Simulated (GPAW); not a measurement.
# Trilayer T-MgBr2: surface electronic structure, part 2 of 3

How far below the vacuum do the levels of trilayer T-MgBr2 lie, and where along the normal do they sit?

GPAW 26.7.0; DFT, PBEsol, PAW datasets of GPAW, plane waves, scalar-relativistic.

So far: The starting structure; Relaxation.

### 3. Layer-resolved bands, DOS and potential

The main run: bands along the zone's path, each state's share in the top and middle regions, the DOS and the planar potential.

File run.py:

```python
import json
import numpy as np
from ase import Atoms
from ase.parallel import paropen
from gpaw import GPAW, PW, FermiDirac, Mixer, MixerDif, setup_paths

setup_paths.insert(0, '.')
atoms = Atoms(['Br', 'Mg', 'Br', 'Br', 'Mg', 'Br', 'Br', 'Mg', 'Br'],
              cell=[[3.81, 0.0, 0.0], [-1.905, 3.299557, 0.0], [0.0, 0.0, 30.65]],
              scaled_positions=[[0.333333, 0.666667, 0.753533], [0.0, 0.0, 0.704362], [0.666667, 0.333333, 0.65536], [0.333333, 0.666667, 0.548924], [0.0, 0.0, 0.5], [0.666667, 0.333333, 0.451076], [0.333333, 0.666667, 0.34464], [-0.0, -0.0, 0.295638], [0.666667, 0.333333, 0.246467]],
              pbc=(True, True, True))
params = dict(mode=PW(420),
              xc='PBEsol',
              kpts={'size': (12, 12, 1), 'gamma': True},
              occupations=FermiDirac(0.02),
              nbands=-14,
              maxiter=200,
              txt='gs.txt',
              mixer=Mixer(0.05, 8, 80))
atoms.calc = calc = GPAW(**params)
atoms.get_potential_energy()
ef = calc.get_fermi_level()
nk, ns = len(calc.get_ibz_k_points()), calc.get_number_of_spins()
out = dict(free=atoms.get_potential_energy(force_consistent=True), ef=ef, nel=calc.get_number_of_electrons(), cell=atoms.cell[:], frac=atoms.get_scaled_positions(wrap=False),
           eig=[[calc.get_eigenvalues(k, s) for k in range(nk)] for s in range(ns)], forces=atoms.get_forces(apply_constraint=False))
out['v'] = calc.get_electrostatic_potential().mean(axis=(0, 1))
out['site_potential'] = calc.get_atomic_electrostatic_potentials()
dos = calc.dos(shift_fermi_level=False)
e = ef + np.arange(-30, 12, 0.05)
out['e'], out['dos'] = e - ef, dos.raw_dos(e, width=0.12)
kpts = [[0.333333, 0.333333, 0.0], [0.316667, 0.316667, 0.0], [0.3, 0.3, 0.0], [0.283333, 0.283333, 0.0], ..., [0.35, 0.3, 0.0]]  # list cut here
bands = calc.fixed_density(kpts=kpts, symmetry='off', txt='bands.txt', convergence={'bands': -3})
out['band_e'] = [[bands.get_eigenvalues(k, s) for k in range(len(kpts))] for s in range(ns)]
bands.write('bands.gpw', mode='all')
with paropen('out.json', 'w') as f:
    json.dump(out, f, default=lambda a: a.tolist())
```

On the command line:

```console
$ gpaw-setup -f PBEsol Br > setup.log
$ gpaw-setup -f PBEsol Mg > setup.log
$ OMP_NUM_THREADS=1 mpirun -n 4 gpaw python run.py > run.log
```

Numbers of over 12 decimals in the logs are rounded to 6 here.

The log of the run:

```text
__  _  _
 | _ |_)|_||  |
 |__||  | ||/\| - 26.7.0

units:  Angstrom and eV
cores:  4
OpenMP: True

Versions:

Paths:

Git-hashes:

OMP_NUM_THREADS: 1

Environment variables:
  GPAW_CPUPY:          False
  GPAW_DEBUG:          False
  GPAW_MPI_BACKEND:    cgpaw
  GPAW_MPI_OPTIONS:    None
  GPAW_NO_C_EXTENSION: False
  GPAW_NO_GPU_MPI:     False
  GPAW_TRACE:          False
  GPAW_USE_GPUS:       False

Input parameters:
  mode=PW(ecut=420.0),
  kpts=MonkhorstPack(size=(12, 12, 1), gamma=True),
  maxiter=200,
  mixer=Pulay(name='pulay', nmaxold=8, beta=0.05, weight=80, sigma=0.015, g_ss=None),
  nbands=-14,
  occupations=Occupations(name='fermi-dirac', width=0.02, fixmagmom=False),
  xc=XC(name='PBEsol')

Diagonalizing LCAO Hamiltonian
Converting LCAO to pw mode

         Br

       Mg
             Br

         Br

       Mg
             Br

         Br

       Mg

             Br

Atoms  # Å, Bohr magnetons
|   | symbol |         x |        y |         z |    initial magnetic moments |
|---|--------|-----------|----------|-----------|-----------------------------|
| 0 |     Br | -0.000002 | 2.199706 | 23.095786 | ( 0.0000,  0.0000,  0.0000) |
| 1 |     Mg |  0.000000 | 0.000000 | 21.588695 | ( 0.0000,  0.0000,  0.0000) |
| 2 |     Br |  1.905002 | 1.099851 | 20.086784 | ( 0.0000,  0.0000,  0.0000) |
| 3 |     Br | -0.000002 | 2.199706 | 16.824521 | ( 0.0000,  0.0000,  0.0000) |
| 4 |     Mg |  0.000000 | 0.000000 | 15.325000 | ( 0.0000,  0.0000,  0.0000) |
| 5 |     Br |  1.905002 | 1.099851 | 13.825479 | ( 0.0000,  0.0000,  0.0000) |
| 6 |     Br | -0.000002 | 2.199706 | 10.563216 | ( 0.0000,  0.0000,  0.0000) |
| 7 |     Mg |  0.000000 | 0.000000 |  9.061305 | ( 0.0000,  0.0000,  0.0000) |
| 8 |     Br |  1.905002 | 1.099851 |  7.554214 | ( 0.0000,  0.0000,  0.0000) |

Unit cell  # Å
| periodic |         x |        y |         z |   lengths |     angles |
|----------|-----------|----------|-----------|-----------|------------|
|      yes |  3.810000 | 0.000000 |  0.000000 |  3.810000 |  90.000000 |
|      yes | -1.905000 | 3.299557 |  0.000000 |  3.810000 |  90.000000 |
|      yes |  0.000000 | 0.000000 | 30.650000 | 30.650000 | 119.999998 |

Number of symmetries: 2
Symmetry operations  # r_c * U_cc + t_c -> r_c
|   | kind |            matrix            |
|---|------|------------------------------|
| 0 |  E   |  1, 0, 0,  0, 1, 0,  0, 0, 1 |
| 1 |  i   | -1, 0, 0,  0,-1, 0,  0, 0,-1 |

BZ-sampling:
  Number of BZ points: 144
  Number of IBZ points: 74

  Monkhorst-Pack size: [12, 12, 1]
  Monkhorst-Pack shift: [0.041667, 0.041667, 0.0]

K-points  # in reciprocal-cell coordinates
|     |                                coordinates |     weight |
|-----|--------------------------------------------|------------|
|   0 | ( -0.00000000,  -0.00000000,   0.00000000) | 0.00694444 |
|   1 | ( -0.00000000,   0.08333333,   0.00000000) | 0.01388889 |
|   2 | ( -0.00000000,   0.16666667,   0.00000000) | 0.01388889 |
|   3 | ( -0.00000000,   0.25000000,   0.00000000) | 0.01388889 |
|   4 | ( -0.00000000,   0.33333333,   0.00000000) | 0.01388889 |
|   5 | ( -0.00000000,   0.41666667,   0.00000000) | 0.01388889 |
|   6 | ( -0.00000000,   0.50000000,   0.00000000) | 0.00694444 |
|   7 | (  0.08333333,  -0.41666667,   0.00000000) | 0.01388889 |
|   8 | (  0.08333333,  -0.33333333,   0.00000000) | 0.01388889 |
|   9 | (  0.08333333,  -0.25000000,   0.00000000) | 0.01388889 |
| ... |                                            |            |
|  73 | (  0.50000000,   0.50000000,   0.00000000) | 0.00694444 |

Plane wave coefficients: 7583
Cutoff: 420.0 eV

Spin-components: 1 (collinear spins)
Bands:           50
Projectors:      45
Spin-degeneracy: 2
Datatype:        complex128

  Storage: CPU
  Wave functions: 445_124_800 bytes (111_281_200 per core)
  Projectors: 249_269_888 bytes (62_317_472 per core)

Parallelization:
  kpt:    4
  domain: 1
  band:   1

Density:
  Valence electrons: 72.0
  Components: 1
  Grid points: [ 20  20 147]
  Charge: 0.0  # |e|

Potential:
  Grid points: [ 20  20 147]

species:
  Br:
    name:    Bromine
    Z:       35.0
    valence: 7
    core:    28
    charge:  0.0  # [|e|]
    compensation charges:
      type: gauss
      rc: 0.35  # [Å]
      lmax: 2
    cutoffs:
      filter: 1.98  # [Å]
      core: 2.38  # [Å]
    projectors
    | kind |    occ | energy [eV] | rcut [Å] |
    |------|--------|-------------|----------|
    |   4s |  2.000 |     -20.120 |    1.111 |
    |   4p |  5.000 |      -7.856 |    1.111 |
    |    s |        |       7.091 |    1.111 |
    |    p |        |      19.355 |    1.111 |
    |    d |        |       0.000 |    1.111 |

    Using partial waves for Br as LCAO basis

  Mg:
    name:    Magnesium
    Z:       12.0
    valence: 10
    core:    2
    charge:  0.0  # [|e|]
    compensation charges:
      type: gauss
      rc: 0.33  # [Å]
      lmax: 2
    cutoffs:
      filter: 1.86  # [Å]
      core: 0.54  # [Å]
    projectors
    | kind |    occ | energy [eV] | rcut [Å] |
    |------|--------|-------------|----------|
    |   2s |  2.000 |     -79.588 |    1.090 |
    |   3s |  2.000 |      -4.679 |    1.090 |
    |   2p |  6.000 |     -46.550 |    1.085 |
    |   3p |  0.000 |      -1.306 |    1.085 |
    |    d |        |       0.000 |    1.037 |

    Using partial waves for Mg as LCAO basis

Reference energy: -441445.195376  # eV

eigensolver:
  PPCG
  Converge bands: occupied
  niter=2

density mixing:
  Pulay-Mixer
  Linear mixing parameters: 0.05
  Old densities: 8
  Fourier metric: weight=80, sigma=0.015

occupation numbers:
  Fermi-Dirac:
    width: 0.0200  # eV

poisson solver:
  ecut: 3360.0  # eV

xc functional:
  name: PBEsol with 2 nearest neighbor stencil

Initialization done in: 4.958 s

convergence criteria:
- Maximum [total energy] change in last 3 cyles: 0.0005 eV / valence electron
- Maximum integral of absolute [dens]ity change: 0.0001 electrons / valence electron
- Maximum integral of absolute [eigenst]ate change: 4e-08 eV^2 / valence electron
maximum number of iterations: 200

SCF iterations
|iter     |     time |      energy | eigst |  dens |
|---------|----------|-------------|-------|-------|
|iter:   1|       0s |  -30.278855 | -0.21 |       |
|iter:   2|       8s |  -30.251806 | -1.66 | -1.32 |
|iter:   3|      16s |  -30.044360 | -2.18 | -1.38 |
|iter:   4|      25s |  -29.948284 | -1.69 | -1.50 |
|iter:   5|      34s |  -29.949967 | -2.12 | -1.82 |
|iter:   6|      43s |  -29.946690c| -3.01 | -1.98 |
|iter:   7|      51s |  -29.901487 | -2.68 | -2.05 |
|iter:   8|      61s |  -29.900626 | -3.79 | -2.82 |
|iter:   9|      71s |  -29.900408c| -4.54 | -3.06 |
|iter:  10|      80s |  -29.900406c| -5.07 | -3.50 |
|iter:  11|      91s |  -29.900405c| -5.38 | -3.67 |
|iter:  12|     100s |  -29.900405c| -5.86 | -4.14c|
|iter:  13|     108s |  -29.900406c| -6.18 | -4.15c|
|iter:  14|     115s |  -29.900406c| -6.55 | -4.40c|
|iter:  15|     123s |  -29.900406c| -6.87 | -4.67c|
|iter:  16|     133s |  -29.900406c| -7.21 | -4.85c|
|iter:  17|     141s |  -29.900406c| -7.47c| -5.31c|

Converged in 17 steps
SCF loop duration: 148.288 s (8.723 s/step)
Energy contributions relative to reference atoms: (reference = -441445.195376)

Energy contributions:
  Kinetic:          39.212305
  Coulomb:         -35.804431
  Zero:             -0.350300
  External:          0.000000
  Xc:              -32.957979
  Entropy:          -0.000000
  Spinorbit:         0.000000
  ----------------------------
  Free energy:     -29.900406
  Extrapolated:    -29.900406

dipole moment: (-8.201707, -14.205775, -0.000139)  # |e|*Ang

Fermi level: 0.145
Eigenvalues  # (at kpt = [-0.000, -0.000, 0.000])
| band index |      eig [eV] | occ [0-2] |
|------------|---------------|-----------|
|          0 |       -76.073 |     2.000 |
|        ... |               |           |
|         28 |        -2.499 |     2.000 |
|         29 |        -2.226 |     2.000 |
|         30 |        -2.226 |     2.000 |
|         31 |        -2.214 |     2.000 |
|         32 |        -2.185 |     2.000 |
|         33 |        -2.185 |     2.000 |
|         34 |        -2.165 |     2.000 |
|         35 |        -2.165 |     2.000 |
|         36 |         2.391 |     0.000 |
|         37 |         2.759 |     0.000 |
|         38 |         3.234 |     0.000 |
|         39 |         3.792 |     0.000 |
|         40 |         3.807 |     0.000 |
|         41 |         3.823 |     0.000 |
|         42 |         4.887 |     0.000 |
|         43 |         5.092 |     0.000 |
|        ... |               |           |
|         49 |         6.815 |     0.000 |

Gap: 4.556 eV
Transition (v -> c):
  (s=0, k=0, n=35, [-0.00, -0.00, 0.00]) -> (s=0, k=0, n=36, [-0.00, -0.00, 0.00])
No difference between direct/indirect transitions

Forces  # eV/Ang
|        x |        y |        z |
|----------|----------|----------|
|  0.00001 | -0.00000 |  0.00591 |  # Br   0
|  0.00000 | -0.00000 |  0.02898 |  # Mg   1
| -0.00001 |  0.00001 |  0.01136 |  # Br   2
|  0.00001 | -0.00001 |  0.00744 |  # Br   3
|  0.00000 |  0.00000 |  0.00000 |  # Mg   4
| -0.00001 |  0.00001 | -0.00744 |  # Br   5
|  0.00001 | -0.00001 | -0.01136 |  # Br   6
| -0.00000 |  0.00000 | -0.02898 |  # Mg   7
| -0.00001 |  0.00000 | -0.00591 |  # Br   8

Force computation time: 1.172  # s

timing:  # [seconds]
  Total:  342.312  # ━━━━━━━━━━━━━━━━━━━━━━━━━━━━━━━━━━━━━━━━━━━━━━━━━━━━━━━━
  Init:     4.393  # ╸
  SCF:    148.288  # ━━━━━━━━━━━━━━━━━━━━━━━━╸
  Forces:   1.172  #

Max RSS: 565.578  # MiB
```

Run time: 5.7 min. Hardware: 4 MPI ranks of Intel Xeon 6975P-C (Granite Rapids), shared host; 23 min of CPU time.

This step gave:

| Property | Result |
| --- | --- |
| Fermi energy | 0.1451 eV |
| ionisation potential, upper face | 7.336 eV |
| ionisation potential, lower face | 7.336 eV |

A(k,E), total over k along the path and E. Zero: valence-band maximum.

Ten even steps from '0' (0.0 eV⁻¹) to '9' (14.4 eV⁻¹), each cell a mean:
```
011123444222222221101222323100
111122210310001322222323220011
111100122123222123321000012211
000000000111111210012332320000
000000000011111000000000000000
000000000000000000000000000000
000000000000000000000000000000
000000000000000000000000000000
000000000000000000000000000000
000000000000000000000000000000
000000000000000000000000000000
000000000000000000000000000000
000000011235654321000000000000
333333578899999866666665553333
332455334531112344444455533333
233222343100000023222222245332
444333210000000001210000000344
544443322221112222343322233345
011110000011111100002333333210
000000000000000000000000000000
000000000000000000000000000000
000000000000000000000000000000
```
Columns: k along the path (Å⁻¹) from 0 to 2.60; rows upwards: E (eV) from -5.39 to 7.52.

A(k,E), top over k along the path and E. Zero: valence-band maximum.

Values in eV⁻¹, 12 rows by 16 columns, each cell a mean:
```
0.31 0.37 0.69 1.09 0.99 0.76 0.55 0.56 0.94 0.70 0.59 0.88 0.95 0.94 0.33 0.26
0.40 0.48 0.33 0.39 0.56 0.57 0.55 0.58 0.58 0.60 0.60 0.62 0.47 0.57 0.61 0.41
0.01 0.01 0.01 0.01 0.03 0.29 0.52 0.44 0.11 0.02 0.02 0.10 0.23 0.05 0.01 0.01
0.00 0.00 0.01 0.01 0.01 0.01 0.02 0.01 0.01 0.01 0.01 0.01 0.01 0.01 0.01 0.00
0.00 0.00 0.01 0.01 0.01 0.01 0.01 0.01 0.01 0.01 0.01 0.01 0.01 0.01 0.00 0.00
0.01 0.01 0.01 0.01 0.01 0.01 0.02 0.02 0.01 0.01 0.01 0.01 0.01 0.01 0.01 0.01
0.02 0.02 0.03 0.05 0.10 0.27 0.56 0.41 0.18 0.08 0.05 0.03 0.03 0.03 0.02 0.02
1.01 0.91 1.15 1.43 1.66 2.07 1.85 1.93 1.89 1.61 1.43 1.37 1.31 1.12 1.00 1.01
0.65 0.96 0.84 0.92 0.76 0.17 0.06 0.10 0.40 0.81 0.69 0.70 0.78 0.92 1.00 0.65
1.46 1.17 0.98 0.65 0.54 0.56 0.49 0.51 0.59 0.58 0.94 0.73 0.54 0.60 0.92 1.45
0.04 0.05 0.04 0.02 0.02 0.04 0.09 0.06 0.03 0.02 0.05 0.32 0.47 0.45 0.21 0.05
0.01 0.01 0.01 0.01 0.01 0.01 0.01 0.01 0.01 0.01 0.01 0.01 0.01 0.01 0.01 0.01
```
Columns: k along the path (Å⁻¹) from 0 to 2.60; rows upwards: E (eV) from -5.39 to 7.52.

A(k,E), middle over k along the path and E. Zero: valence-band maximum.

Ten even steps from '_' (0.01 eV⁻¹) to '@' (4.19 eV⁻¹), each cell a mean:
```
__......::::::::--______________......____..::::::..::..____
........::::::..__--..______..--::::::::::::::::::::____....
..........__..::::..::--------..::----::..__________::::....
__________________......::........____..::----::--::________
____________________....__....______________________________
________________________..__________________________________
____________________________________________________________
____________________________________________________________
____________________________________________________________
____________________________________________________________
____________________________________________________________
____________________________________________________________
______________....::==******==--::..________________________
------------++**##%%@@@@%%@@@@%%************++++++==--------
::::::--++++======++--......::==++==========++++==------::::
::------::::--==--..__________..::--::::::::::::::====----::
======--::----..__________________..--..____________..--====
**++======----::::..............::::--==----::::::------==**
....::....________..............______..::--------------::..
____________________________________________________________
____________________________________________________________
____________________________________________________________
```
Columns: k along the path (Å⁻¹) from 0 to 2.60; rows upwards: E (eV) from -5.39 to 7.52.

(Part 2 of 3 ends here.)

[Logs are printed without paths, hosts, clocks, repeated set-up lines and the standing remarks that a program may print on its own settings, such as how far it seeks lower states.]

[Hosts, paths, dates, database ids (printed as entryN), source tags and the programs' standing remarks are cut or masked in the printed files.]

[Maps of the electrostatic potential energy from the unnamed code leave out the sawtooth potential of an applied field or a dipole correction, so their vacuum need not be flat; work functions include it.]
